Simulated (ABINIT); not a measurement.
# A GW chain in ABINIT: TiO2 (Anatase)

Aim: the G0W0 gap of TiO2 (Anatase) on PBE, step by step.

Calculated with ABINIT 10.8.3; PBE and many-body steps on it, plane waves.

**The experiments to reproduce.**

- Gap 3.18 ± 0.03 eV: direct optical gap from Kubelka-Munk plot; UV-Vis diffuse reflectance; 300 K; powder (“Effect of Ethylene Glycol: Citric Acid Molar Ratio and pH on the Morphology, Vibrational, Optical and Electronic Properties of TiO2 and CuO Powders Synthesized by Pechini Method”, 2022, pmc:9369947).

- Gap 3.22 eV: optical gap from modified Kubelka-Munk plot, exponent 1/2 (indirect); diffuse reflectance UV-Vis; powder (commercial anatase powder, 20 nm crystallites) (“Olive Leaves as Biotemplates for Enhanced Solar-Light Harvesting by a Titania-Based Solid”, 2020, pmc:7353264).

- Gap 3.21 eV: optical gap from Tauc plot; UV-vis diffuse reflectance, Tauc plot; powder (“IrO2 Oxygen Evolution Catalysts Prepared by an Optimized Photodeposition Process on TiO2 Substrates”, 2024, pmc:11124129).

- Gap 3.98 eV: direct quasiparticle gap around Gamma; experiment quoted from earlier work; bulk crystal (anatase, value from earlier experiment) (quoted in “Giant exciton Mott density in anatase TiO2”, 2020, arxiv:2007.10051).

- Gap 3.17 eV: gap from valence band edge and flat band potential; valence-band XPS and Mott-Schottky plots; film (“Enhancement of Titania Photoanode Performance by Sandwiching Copper between Two Titania Layers”, 2020, pmc:7579609).

This is a selection; 13 further reports are not listed.

**1. Set-up**

It takes space group I4_1/amd (No. 141, tetragonal). The conventional cell has a = 3.784 Å, b = 3.784 Å, c = 9.515 Å, α = 90.00°, β = 90.00°, γ = 90.00°. Ti has 6 O at 1.93 to 1.98 Å nearest. O has 3 Ti at 1.93 to 1.98 Å nearest. Farther neighbours and most contacts between anions are not listed.

Coordinates:

```cif
data_structure
_symmetry_space_group_name_H-M 'I4_1/amd:1'
_symmetry_Int_Tables_number 141
_cell_length_a 3.7842
_cell_length_b 3.7842
_cell_length_c 9.5146
_cell_angle_alpha 90.000
_cell_angle_beta 90.000
_cell_angle_gamma 90.000
_cell_volume 136.25
loop_
_atom_site_label
_atom_site_type_symbol
_atom_site_symmetry_multiplicity
_atom_site_Wyckoff_symbol
_atom_site_fract_x
_atom_site_fract_y
_atom_site_fract_z
_atom_site_occupancy
Ti1 Ti 4 a 0.00000 0.00000 0.00000 1
O1 O 8 e 0.00000 0.00000 0.20810 1
```

The cell and positions come from the Crystallography Open Database and are kept as given unless a step says otherwise.

**2. Ground state**

This step: ABINIT 10.8.3; DFT, PBE, plane waves, norm-conserving pseudopotentials.

The ground-state density comes first.

The input, run.abi:

```
acell 3*1.0 Angstrom
rprim 
  -1.892100000000 1.892100000000 4.757300000000
  1.892100000000 -1.892100000000 4.757300000000
  1.892100000000 1.892100000000 -4.757300000000
ntypat 2
znucl 22 8
natom 6
typat 1 1 2 2 2 2
xred 
  0.000000000000 0.000000000000 0.000000000000
  0.750000000000 0.250000000000 0.500000000000
  0.208100000000 0.208100000000 0.000000000000
  0.958100000000 0.458100000000 0.500000000000
  0.541900000000 0.041900000000 0.500000000000
  0.791900000000 0.791900000000 0.000000000000
pp_dirpath "pseudos"
pseudos "Ti.upf, O.upf"
ecut 38
ngkpt 8 8 8
nshiftk 1
shiftk 0 0 0
kptopt 1
chksymbreak 0
nband 31
occopt 1
tolvrs 1e-10
nstep 60
prtwf 0
optforces 0
optstress 0
indata_prefix "in"
outdata_prefix "out"
tmpdata_prefix "tmp"
```

On the command line:

```
$ OMP_NUM_THREADS=1 mpirun -n 4 abinit run.abi > log
```

Numbers of over 12 decimals in the logs are rounded to 6 here.

Log:

```text
.Version 10.8.3 of ABINIT. v10.8.2 released Aug 2026.

 Symmetries : space group I4_1/a m d (#141); Bravais tI (body-center tetrag.)
================================================================================
 Values of the parameters that define the memory need of the present run
     intxc =       0    ionmov =       0      iscf =       7    lmnmax =       6
     lnmax =       6     mgfft =      60  mpssoang =       3    mqgrid =    3001
     natom =       6  nloc_mem =       1    nspden =       1   nspinor =       1
    nsppol =       1      nsym =      16    n1xccc =    2501    ntypat =       2
    occopt =       1   xclevel =       2
-    mband =          31        mffmem =           1         mkmem =          15
       mpw =        5174          nfft =      216000          nkpt =          59
================================================================================
  Rough estimation (10% accuracy) of disk space for files :
================================================================================

--------------------------------------------------------------------------------
------------- Echo of variables that govern the present computation ------------
--------------------------------------------------------------------------------
 -outvars: echo values of preprocessed input variables --------
            acell      1.8897261259E+00  1.8897261259E+00  1.8897261259E+00 Bohr

      chksymbreak           0
             ecut      3.80000000E+01 Hartree
-          fftalg         312

              ixc     -101130
              kpt      0.00000000E+00  0.00000000E+00  0.00000000E+00
                       1.25000000E-01  0.00000000E+00  0.00000000E+00
                       2.50000000E-01  0.00000000E+00  0.00000000E+00
                       3.75000000E-01  0.00000000E+00  0.00000000E+00
                       5.00000000E-01  0.00000000E+00  0.00000000E+00
                       1.25000000E-01  1.25000000E-01  0.00000000E+00
                       2.50000000E-01  1.25000000E-01  0.00000000E+00
                       3.75000000E-01  1.25000000E-01  0.00000000E+00
                       5.00000000E-01  1.25000000E-01  0.00000000E+00
   [... 39 further rows ...]
                       5.00000000E-01  5.00000000E-01  2.50000000E-01
                      -3.75000000E-01  5.00000000E-01  2.50000000E-01
                       outvar_i_n : Printing only first  50 k-points.
         kptrlatt        8    0    0      0    8    0      0    0    8
          kptrlen      5.72088128E+01
P           mkmem          15
            natom           6
            nband          31
            ngfft          60      60      60
             nkpt          59
            nstep          60
             nsym          16
           ntypat           2
              occ      2.000000  2.000000  2.000000  2.000000  2.000000  2.000000
                       2.000000  2.000000  2.000000  2.000000  2.000000  2.000000
                       2.000000  2.000000  2.000000  2.000000  2.000000  2.000000
                       2.000000  2.000000  2.000000  2.000000  2.000000  2.000000
                       0.000000  0.000000  0.000000  0.000000  0.000000  0.000000
                       0.000000
        optforces           0
        optstress           0
            prtwf           0
            rprim     -1.8921000000E+00  1.8921000000E+00  4.7573000000E+00
[...]
spgroup         141

           tolvrs      1.00000000E-10

             xred      0.0000000000E+00  0.0000000000E+00  0.0000000000E+00
[...]
znucl       22.00000    8.00000

================================================================================

 chkinp: Checking input parameters for consistency.

================================================================================
== DATASET  1 ==================================================================
-   mpi_nproc: 4, omp_nthreads: 1 (-1 if OMP is not activated)

--- !DatasetInfo
iteration_state: {dtset: 1, }
dimensions: {natom: 6, nkpt: 59, mband: 31, nsppol: 1, nspinor: 1, nspden: 1, mpw: 5174, }
cutoff_energies: {ecut:  38.0, pawecutdg:  -1.0, }
electrons: {nelect:   4.80000000E+01, charge:   0.00000000E+00, occopt:   1.00000000E+00, tsmear:   1.00000000E-02, }

 Real(R)+Recip(G) space primitive vectors, cartesian coordinates (Bohr,Bohr^-1):
 R(1)= -3.5755508  3.5755508  8.9899941  G(1)=  0.0000000  0.1398386  0.0556174
 R(2)=  3.5755508 -3.5755508  8.9899941  G(2)=  0.1398386  0.0000000  0.0556174
 R(3)=  3.5755508  3.5755508 -8.9899941  G(3)=  0.1398386  0.1398386  0.0000000
 Unit cell volume ucvol=  4.5973260E+02 bohr^3
 Angles (23,13,12)=  1.39434593E+02  1.39434593E+02  5.87128032E+01 degrees

 getcut: wavevector=  0.0000  0.0000  0.0000  ngfft=  60  60  60
         ecut(hartree)=     38.000   => boxcut(ratio)=   2.09654

--- Pseudopotential description ------------------------------------------------
- Ti Generated using ONCVPSP code by D. R. Hamann
- 22.00000  12.00000  171031                  znucl, zion, pspdat
12 -101130 2 -1 1586                          pspcod,pspxc,lmax,lloc,mmax
     nproj     2     2     2
  pspatm : epsatm=   14.68144553
         --- l  ekb(1:nproj) -->
[...]
pspatm: atomic psp has been read  and splines computed

- O Generated using ONCVPSP code by D. R. Hamann
-  8.00000   6.00000  171031                  znucl, zion, pspdat
12 -101130 2 -1 936                           pspcod,pspxc,lmax,lloc,mmax
     nproj     2     2     1
  pspatm : epsatm=    6.19545534
         --- l  ekb(1:nproj) -->
[...]
2   -1.331955
 pspatm: atomic psp has been read  and splines computed

   2.59894620E+03                                ecore*ucvol(ha*bohr**3)
--------------------------------------------------------------------------------

_setup2: Arith. and geom. avg. npw (full set) are    5144.521    5144.508

================================================================================

--- !BeginCycle
iteration_state: {dtset: 1, }
solver: {iscf: 7, nstep: 60, nline: 4, wfoptalg: 0, }
tolerances: {tolvrs: 1.00E-10, }

     iter   Etot(hartree)      deltaE(h)  residm     vres2
 ETOT  1  -184.25053615772    -1.843E+02 1.789E-01 5.806E+03
 ETOT  2  -169.22952346364     1.502E+01 3.310E-02 1.074E+05
 ETOT  3  -185.09374339807    -1.586E+01 6.369E-02 1.178E+03
 ETOT  4  -185.13374783111    -4.000E-02 2.969E-02 7.933E+02
 ETOT  5  -185.17691978169    -4.317E-02 8.883E-03 3.523E+02
 ETOT  6  -185.20328327921    -2.636E-02 7.994E-03 1.248E+02
 ETOT  7  -185.21684615150    -1.356E-02 9.812E-03 5.011E-01
 ETOT  8  -185.21644688677     3.993E-04 3.527E-03 4.450E+00
 ETOT  9  -185.21694590563    -4.990E-04 5.257E-03 1.333E-02
 ETOT 10  -185.21694807583    -2.170E-06 1.529E-03 3.513E-03
 ETOT 11  -185.21694836342    -2.876E-07 2.358E-03 4.757E-04
 ETOT 12  -185.21694843110    -6.767E-08 1.489E-03 8.758E-06
 ETOT 13  -185.21694843255    -1.451E-09 1.503E-03 9.279E-07
 ETOT 14  -185.21694843268    -1.326E-10 1.171E-03 1.898E-07
 ETOT 15  -185.21694843272    -3.570E-11 1.078E-03 1.463E-08
 ETOT 16  -185.21694843270     1.299E-11 9.046E-04 1.771E-10
 ETOT 17  -185.21694843270     2.643E-12 6.730E-04 2.814E-11

 At SCF step   17       vres2   =  2.81E-11 < tolvrs=  1.00E-10 =>converged.

--- !ResultsGS
iteration_state: {dtset: 1, }
comment   : Summary of ground state results
lattice_vectors:
- [ -3.5755508,   3.5755508,   8.9899941, ]
- [  3.5755508,  -3.5755508,   8.9899941, ]
- [  3.5755508,   3.5755508,  -8.9899941, ]
lattice_lengths: [  10.31451,   10.31451,   10.31451, ]
lattice_angles: [139.435, 139.435,  58.713, ] # degrees, (23, 13, 12)
lattice_volume:   4.5973260E+02
convergence: {deltae:  2.643E-12, res2:  2.814E-11, residm:  6.730E-04, diffor:  0.000E+00, }
etotal    :  -1.85216948E+02
entropy   :   0.00000000E+00
fermie    :   1.50508157E-01
cartesian_stress_tensor: null
pressure_GPa: null
xred      :
- [  0.0000E+00,   0.0000E+00,   0.0000E+00, Ti]
- [  7.5000E-01,   2.5000E-01,   5.0000E-01, Ti]
- [  2.0810E-01,   2.0810E-01,  -3.2879E-19,  O]
- [  9.5810E-01,   4.5810E-01,   5.0000E-01,  O]
- [  5.4190E-01,   4.1900E-02,   5.0000E-01,  O]
- [  7.9190E-01,   7.9190E-01,  -1.2512E-18,  O]
cartesian_forces: null
force_length_stats: {min: null, max: null, mean: null, }

 Integrated electronic density in atomic spheres:
 ------------------------------------------------
 Atom  Sphere_radius  Integrated_density
[...]
================================================================================

 ----iterations are completed or convergence reached----

 Mean square residual over all n,k,spin=   51.304E-07; max=  67.304E-05
 reduced coordinates (array xred) for    6 atoms
[...]
0.750000000000      0.250000000000      0.500000000000
       0.208100000000      0.208100000000     -0.000000000000
       0.958100000000      0.458100000000      0.500000000000
       0.541900000000      0.041900000000      0.500000000000
       0.791900000000      0.791900000000     -0.000000000000
 rms dE/dt=  0.0000E+00; max dE/dt=  0.0000E+00; dE/dt below (all hartree)
    1       0.000000000000      0.000000000000      0.000000000000
    2       0.000000000000      0.000000000000      0.000000000000
    3       0.000000000000      0.000000000000      0.000000000000
    4       0.000000000000      0.000000000000      0.000000000000
    5       0.000000000000      0.000000000000      0.000000000000
    6       0.000000000000      0.000000000000      0.000000000000

 cartesian coordinates (angstrom) at end:
    1      0.000000     0.000000     0.000000
    2      0.000000     1.892100     2.378650
    3      0.000000    -0.000000     1.979988
    4      0.000000     1.892100     4.358638
    5     -0.000000     1.892100     0.398662
    6      0.000000    -0.000000     7.534612
 length scales=  1.889726125908  1.889726125908  1.889726125908 bohr
              =  1.000000000000  1.000000000000  1.000000000000 angstroms
 prteigrs : about to open file out_EIG
 Fermi (or HOMO) energy (hartree) =   0.15051   Average Vxc (hartree)=  -0.39712
 Eigenvalues (hartree) for nkpt=  59  k points:
 kpt#   1, nband= 31, wtk=  0.00195, kpt=  0.0000  0.0000  0.0000 (reduced coord)
  -1.91852   -1.91628   -1.05463   -1.04582   -1.04582   -1.04316   -1.04316   -1.04004
  -0.49493   -0.45758   -0.45221   -0.43977    0.00708    0.01145    0.01145    0.02632
   0.07584    0.07584    0.07756    0.12347    0.12360    0.12360    0.13465    0.13465
   0.23084    0.25826    0.29978    0.29979    0.30088    0.30090    0.34599
 prteigrs : prtvol=0 or 1, do not print more k-points.

--- !EnergyTerms
iteration_state     : {dtset: 1, }
comment             : Components of total free energy in Hartree
kinetic             :  9.01527161159873E+01
hartree             :  5.04271879315837E+01
xc                  : -3.41780206858849E+01
Ewald energy        : -1.22088434587365E+02
psp_core            :  5.65316920799711E+00
local_psp           : -1.66739904690232E+02
non_local_psp       : -8.44366172478659E+00
total_energy        : -1.85216948432700E+02
total_energy_eV     : -5.04000992310415E+03
band_energy         : -2.23631716003221E+01

== END DATASET(S) ==============================================================
================================================================================

 -outvars: echo values of variables after computation  --------
           etotal     -1.8521694843E+02
            nband          31
             nkpt          59
          spgroup         141
 [... the other variables as echoed above ...]

 Calculation completed.
```

The job ended after 3 min (4 MPI ranks of Arm Neoverse V2, shared host; peak memory 0.69 GiB; 12 min of CPU time).

Numbers from this step:

```yaml
total_energy: -5040.0099 eV
gap: 2.186 eV
k_of_the_valence_top: -0.375, 0.375, 0
k_of_the_conduction_bottom: 0, 0, 0
least_direct_gap: 2.492 eV
```

The gap is indirect, with the least direct gap 0.31 eV higher.

(Part 1 of 3 ends here.)

[Paths, hosts, dates, memory and timing lines, banners, echoed tables and standing remarks are left out of the program output.]

[Logs are printed without paths, hosts, clocks, repeated set-up lines and the standing remarks that a program may print on its own settings, such as how far it seeks lower states.]

[Runs of the session that timed out or met a known fault of the program may be left out.]

[Hosts, paths, dates, database ids (printed as entryN), source tags and the programs' standing remarks are cut or masked in the printed files.]

[G0W0 gaps are taken among the corrected bands and points alone; a level outside them can change the order at an edge.]

[Where the unnamed code stands beside ABINIT at settings called matched, ABINIT's density can come from a denser mesh and the files from another edition; pairs whose starting gaps differed by over 0.03 eV were left out, so agreement reads better than it is.]
